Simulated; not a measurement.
# Cl_C (−1) in a 108-atom cell of SiC (P6_3mc), part 2 of 2

Aim: the structure, spin and electronic states of Cl_C in SiC (P6_3mc) with charge −1. The model is a cell of 108 host atoms with 1 C taken out and 1 Cl put in.

Plane-wave PAW DFT, r2SCAN; relaxation and single points of a defect supercell at fixed charge in a uniform background.

So far. Step 2 (Relaxing the atoms, r2SCAN): Among the atoms that came to bonding distance: Si89–Si17 2.56 Å (from 3.08); Si89–Si77 2.56 Å (from 3.08).

## Step 3: Levels and charges at this geometry

Level of this step: plane-wave PAW DFT, r2SCAN; single point of a charged defect supercell on the structure relaxed with r2SCAN; PAW set soft_1.

The relaxed structure is kept and the sampling changed to a 2×2×2 shifted mesh. This run also reports how far each state near the gap is spread, and the spin density at the nuclei.

The sampling is now a 2×2×2 shifted mesh.

File qm1_M2.point/input.yaml:

```yaml
crystal:
  checkpoint: "../qm1_M2.relax.run"
  host: checkpoint
total_charge: -1
basis:
  ecutwfc: 500
  xc_grid: 2
hamiltonian:
  xc: r2scan
  pseudopotentials: { kind: paw, paw: { folder: soft_1 } }
kpoints:
  mp_grid: { grid: [2, 2, 2], shift: [0.5, 0.5, 0.5] }
magnetization:
  spin_polarized: true
  initial_magnetization: 2
  spin_locking: { lock_magnetization: hard }
scf:
  occupations: { method: fermi_dirac, width: 0.01 }
  max_iter: 60
output:
  forces: true
  eigenvalues: true
  charged_corrections:
    epsilon: [7.09, 7.09, 7.35]
    static_epsilon: [10.43, 10.43, 10.95]
    defect_position: [0.555556, 0.444444, 0.541528]
  eigenstates: { localisation: true }
  populations: true
  efg: {}
checkpoint:
  read: "../qm1_M2.relax.run"
  write: "../qm1_M2.point.run"
  compress: false
  write_wavefunctions: false
  write_every: 100000
```

Launch:

```
> dft run input.yaml --threads 4 --pin off --max-ram 15073MiB --backend cpu --events-out ev --progress --plain --runs-dir out
```

Numbers of over 12 decimals in the logs are rounded to 6 here.

Log:

```text
[...]
crystal.checkpoint: the structure is that of <dir>, a `relax` run, at its step 17: its result, under r2scan at a charge of -1 e; 108 atoms read, 0 with a starting moment; crystal.structure_sha256 for this input is
[...]
Crystal: 108 atoms, lattice volume = 1116.095 Å³
Basis set: ecut = 500 eV, 28399 PW (Γ), exchange–correlation on 144×144×240 points (8 copies of the dense FFT grid, shifted against one another)
Bands: 327, of which v1, the nominal top of the filled ones, is band 218 counted from 1 (217 counted from 0)
Symmetry: 1 space group operations
[...]
k-points: 4 of 8 (time reversal used)
[...]
Stability of the state it starts from, as read at its close in the collinear treatment: not read, because the mixer in use, unlike msr1, does not test its closes by its own steps (another_mixer); its run was given moments
Starting moments: Σ|m| = 2 μB on 108 of 108 sites; this step starts from the density that it was given
[...]
SCF iter   1: F=—  HF=-48944.753498 eV  |F-HF|=—  |Δ(HF+E_count)|=         —  Δρ=1.76e-3 (↑1.76e-3 ↓1.50e-3)  dr2=2.07e-1  dr2_τ=1.16e-3  dr2_m=4.58e-3  M=2.000 μB ∫|m|=2.169 μB  β_m=1.20  ethr=4.71e-5  ⟨swp⟩=7.4  Hψ=19979  notcnv=0
[...]
spin=Collinear: Kerker preconditioning applied to the charge; magnetization (m = ρ↑ − ρ↓) channel mixes plain (no charge-response kernel on spin).
SCF iter   2: F=—  HF=-48944.777474 eV  |F-HF|=—  |Δ(HF+E_count)|=   2.40e-2  Δρ=1.21e-3 (↑1.21e-3 ↓1.14e-3)  dr2=1.97e-1  dr2_τ=1.27e-4  dr2_m=3.92e-4  M=2.000 μB ∫|m|=2.168 μB  β_m=1.20  ethr=4.71e-5  ⟨swp⟩=3.6  Hψ=4824  notcnv=0  κ⁻¹=1.0e0(r=1)
[...]
SCF iter  13: F=-48944.759447 eV  HF=-48944.759447 eV  |F-HF|=1.51e-9  |Δ(HF+E_count)|=   3.38e-9  Δρ=5.22e-7 (↑5.18e-7 ↓5.22e-7)  dr2=8.74e-9  dr2_τ=4.00e-11  dr2_m=1.58e-10  M=2.000 μB ∫|m|=2.158 μB  ethr=9.32e-12  ⟨swp⟩=3.0  Hψ=5549  notcnv=0
SCF 1 converged in 13 iterations: F = -48944.759447 eV  dr2 = 8.74e-9
[...]
this state was not tested for a lower state beside it, because the mixer in use, unlike msr1, does not test its closes by its own steps (another_mixer; see scf.mixing.algorithm and scf.lower_state_search)
SCF converged after 13 iterations
Magnetization: 2.0000 μB (219.0000 up, 217.0000 down)
Absolute magnetization: 2.1634 μB (∫|ρ↑−ρ↓|, with the PAW one-centre terms)
[...]
Per-site moments (μB) at R_I (Å): [(0.0013452, 0.771090), (0.00282161, 0.768584), (0.00194195, 0.766347), [... 105 left out ...]
Free energy (F): -48944.759447 eV
[...]
Internal energy: -48944.753813 eV  (E = F + TS)
E sigma→0 (E₀):  -48944.756630 eV
Entropy (-TS):   -0.005634 eV (-0.052 meV/atom)
Fermi energy:    12.218234 (↑ 12.296690, ↓ 11.895045) eV
[...]
--- Forces (eV/Å), atoms counted from 1 ---
  atom   1  Si     0.01334143    -0.00913305    -0.02053738
  atom   2  Si    -0.15366781     0.09521817     0.26442586
  [... 8 atoms left out ...]
  atom  11  C     -0.07623594     0.11168459    -0.14405207
  [... 35 atoms left out ...]
  atom  47  C      0.07027415     0.05968950    -0.10938340
  [... 3 atoms left out ...]
  atom  51  Si    -0.00176666    -0.00939597     0.07705722
  [... 1 atom left out ...]
  atom  53  Si     0.04344363    -0.26139451     0.23549596
  [... 5 atoms left out ...]
  atom  59  Cl    -0.05269074     0.00086225    -0.06141496
  [... 11 atoms left out ...]
  atom  71  C     -0.17837750     0.02508949    -0.13891469
  [... 17 atoms left out ...]
  atom  89  Si     0.09704557    -0.03485737     0.17676868
  [... 5 atoms left out ...]
  atom  95  C     -0.00849963    -0.07592167    -0.07611556
  [... 5 atoms left out ...]
  atom 101  Si     0.24472453     0.10499314     0.25223811
  [... 5 atoms left out ...]
  atom 107  C     -0.16416371    -0.01293690    -0.13602300
  [... 1 atom left out ...]
  max |Σ_I F_I| component: 3.40e-2 eV/Å
--- PAW observables at the nuclei: V_zz in 10²¹ V/m², potentials from the cell's mean, atoms counted from 1 ---
  [... 20 lines on atoms farther from the defect left out ...]
  atom  11  C  V_zz =    +0.522340   η = 0.5010   by run symmetry: allowed
            electrostatic potential = -418.394843 V   contact ρ = 865.727947 e/Å³   contact ρ_s (e/Å³): all electrons +0.039928, valence +0.038491
  [... 70 lines on atoms farther from the defect left out ...]
  atom  47  C  V_zz =    +0.551203   η = 0.0922   by run symmetry: allowed
[...]
atom  51  Si V_zz =    +1.998766   η = 0.0596   by run symmetry: allowed
[...]
atom  53  Si V_zz =    +9.659113   η = 0.0677   by run symmetry: allowed
[...]
atom  59  Cl V_zz =    -7.735518   η = 0.9668   by run symmetry: allowed
[...]
atom  71  C  V_zz =    +0.495984   η = 0.3709   by run symmetry: allowed
[...]
atom  89  Si V_zz =    +3.656262   η = 0.0354   by run symmetry: allowed
[...]
atom  95  C  V_zz =    +0.553268   η = 0.1085   by run symmetry: allowed
[...]
atom 101  Si V_zz =    +9.598517   η = 0.0695   by run symmetry: allowed
[...]
atom 107  C  V_zz =    +0.529816   η = 0.4726   by run symmetry: allowed
[...]
F Makov-Payne    = n/a  (the rows are of the electrons' constant alone; dft place-levels tells what screens the charge)
[...]
--- Band table (eV; the first three rows and the last of 8) ---
[...]
[... further k-points left out ...]
--- Löwdin populations: 108 sites ---
  site symbol       q [e]    m [muB]
     0     Si      2.9394     0.0045
     1     Si      2.9448     0.0138
  [... 8 atoms left out ...]
    10      C      4.9744     0.0024
  [... 35 atoms left out ...]
    46      C      4.9822     0.0342
  [... 3 atoms left out ...]
    50     Si      3.1977     0.1476
  [... 1 atom left out ...]
    52     Si      2.9887     0.0286
  [... 5 atoms left out ...]
    58     Cl      6.9733     0.0351
  [... 11 atoms left out ...]
    70      C      4.9893     0.0245
  [... 17 atoms left out ...]
    88     Si      3.1670     0.3447
  [... 5 atoms left out ...]
    94      C      4.9824     0.0332
  [... 5 atoms left out ...]
   100     Si      2.9895     0.0300
  [... 5 atoms left out ...]
   106      C      4.9744     0.0021
  [... 1 atom left out ...]
  spilling = 0.011189 (of n_electrons = 436.000000)
```

Wall time 3.5 min (4 threads of Intel Xeon 6975P-C (Granite Rapids), shared host); peak memory 9.2 GiB; 13 min of CPU time.

The column dr2 measures how far the density is from self-consistency, as an energy; F and HF (Harris–Foulkes) agree once it is small.

Under r2SCAN at a 2×2×2 shifted mesh the largest force component on this structure is 0.27 eV/Å, so it isn't at rest in these settings.

States next to the filling edge at the first k-point, on the run's own zero (eigenstates.tsv). The participation number counts the atoms that a state is spread over, of 108; bands count from 0.

```
spin  band  energy (eV)  occupation  participation  largest share on  share
down   211        8.806        1.00           70.2               C94   0.03
down   212        8.935        1.00           74.5              C103   0.03
down   213        8.988        1.00           72.5               C84   0.03
down   214        9.087        1.00           64.1               C43   0.04
down   215        9.195        1.00           71.5               C31   0.03
down   216       11.643        1.00           33.6              Si51   0.13
down   217       12.243        0.00           78.2              Si89   0.06
down   218       12.473        0.00           73.4              Si64   0.03
down   219       12.541        0.00           71.1              Si89   0.06
down   220       12.743        0.00           57.7             Si101   0.06
down   221       12.844        0.00           66.5              Si53   0.05
  up   213        8.972        1.00           72.3               C84   0.03
  up   214        9.072        1.00           63.1               C43   0.04
  up   215        9.183        1.00           71.1               C31   0.03
  up   216       11.111        1.00           22.1              Si89   0.16
  up   217       11.698        1.00           27.7              Si51   0.12
  up   218       12.302        0.36           73.0              Si88   0.03
  up   219       12.393        0.00           74.6              Si40   0.02
  up   220       12.613        0.00           64.4             Si101   0.06
  up   221       12.747        0.00           83.3              Si53   0.04
  up   222       13.005        0.00           61.3              Si53   0.06
  up   223       13.283        0.00           80.8             Si101   0.04
```

Löwdin populations of the atoms near the centre, and their excess over far atoms of the same element, which can also hold differences between inequivalent host sites (the log counts sites from 0):

```
 atom  distance from the centre (Å)  electrons  excess
 Cl59                          0.02      6.973       -
Si101                          2.23      2.989   0.039
 Si53                          2.23      2.989   0.038
 Si89                          2.48      3.167   0.216
 Si51                          2.54      3.198   0.247
  C95                          3.09      4.982  -0.004
 C107                          3.09      4.974  -0.012
  C47                          3.10      4.982  -0.005
```

The largest moments in the atoms' spheres: Si89 0.07, Si51 0.03, Cl59 0.03, C47 0.02, C95 0.02, C83 0.02 μB.

Contact couplings A = (2/3) μ0 ge μB gN μN ρs / (2S h), for each element's most abundant magnetic isotope:

```
atom  isotope  distance from the centre (Å)  contact spin density (e/Å³)  A (MHz)
Si89     29Si                          2.48                         1.05    -69.1
 C83      13C                          5.32                        0.357     29.8
Si51     29Si                          2.54                        0.452    -29.7
Si50     29Si                          3.17                        0.367    -24.1
Si74     29Si                          6.18                        0.296    -19.5
 Si5     29Si                          4.75                        0.278    -18.3
Si62     29Si                          4.46                        0.244    -16.1
Si14     29Si                          4.46                        0.241    -15.9
 C47      13C                          3.10                        0.177     14.7
 C95      13C                          3.09                        0.172     14.4
```

From the caveats of place-levels on the r2SCAN run of this state at a 2×2×2 shifted mesh, each cut to its opening words:

- charge −1 (2 μB): it parts from the run at its places by a charge that spreads by about 3.1 Å along one vector (1.4 Å or more is wide), by its potential at epsilon [7.09, 7.09, [...]
- charge −1 (2 μB): its alignment with the host at atomic sites is doubtful: the mean over the far sites moves by -0.1479 eV from their farther parts to their nearer, more than [...]
- charge −1 (2 μB): the host's ions (past the first shell or, of a walk that freed a part, those that it held) aren't shown at rest: they stand up to 0.063 Å off their sites, 2.16 [...]
- charge −1 (2 μB): its sublattices stand up to 0.0401 Å off the host's, which by the two runs' forces adds about +0.05 eV to its energy against the host's, and moves the band [...]
- charge −1 (2 μB): its moments are held at its close (magnetization.spin_locking), by a field of 0.078 eV a Bohr magneton, and its energy and levels are of the state that this [...]
- charge −1 (2 μB): flagged: stability check not made

## Step 4: Results

```
charge                                                                 : −1
total moment                                                           : 2.00 μB, locked in the input
energy over the lowest state of this charge, uncorrected               : 0.24 eV
energy gained in the first finished relaxation of this state as set up : 10.22 eV, from the randomly displaced start
largest displacement from the ideal sites                              : 0.65 Å
neighbours of Cl59                                                     : Si 2.22, Si 2.23, Si 2.50, Si 2.53, C 3.09, C 3.09, C 3.10, C 3.10, C 3.10, C 3.11, C 3.12, C 3.13, C 3.13, C 3.13 Å
move of Cl59 off its site                                              : 0.02 Å
states at the filling edge                                             : filled in part
```

In words: At charge −1 the cell relaxes by 10.22 eV from its start (a figure that depends in part on that start) in its first finished relaxation; after the last one (r2SCAN) atoms stand up to 0.65 Å from the ideal sites. place-levels (r2SCAN) holds charge −1 at 0 μB (lowest) and 2 μB (0.22 eV over the lowest), and puts (0/−1) at 2.53 eV (with band filling) above the valence top, with a gap of 2.37 eV. Another run of this charge, with another spin or start, lies 0.24 eV lower under r2SCAN at a 2×2×2 shifted mesh, so this is not the ground state. The energy fell by 10.218 eV from the randomly displaced start; against the sites as typed, Si51 ends farthest off, by 0.65 Å, once the mean shift is taken out. Under r2SCAN at a 2×2×2 shifted mesh, some levels at the filling edge are filled in part, under a smearing of 0.01 eV. What this leaves open: r2SCAN makes the gap too small and tends to spread out bound carriers; force components of up to 0.27 eV/Å remain in a run at the final settings.

[Logs are printed without paths, hosts, clocks, repeated set-up lines and the standing remarks that a program may print on its own settings, such as how far it seeks lower states.]

[Hosts, paths, dates, database ids (printed as entryN), source tags and the programs' standing remarks are cut or masked in the printed files.]

[A defect's name tells the site on which it was built; relaxed atoms can leave that site.]

[For some hosts the program warned that the k-mesh of the response run may be too coarse for force constants and the static dielectric constant; such warnings are not shown here.]
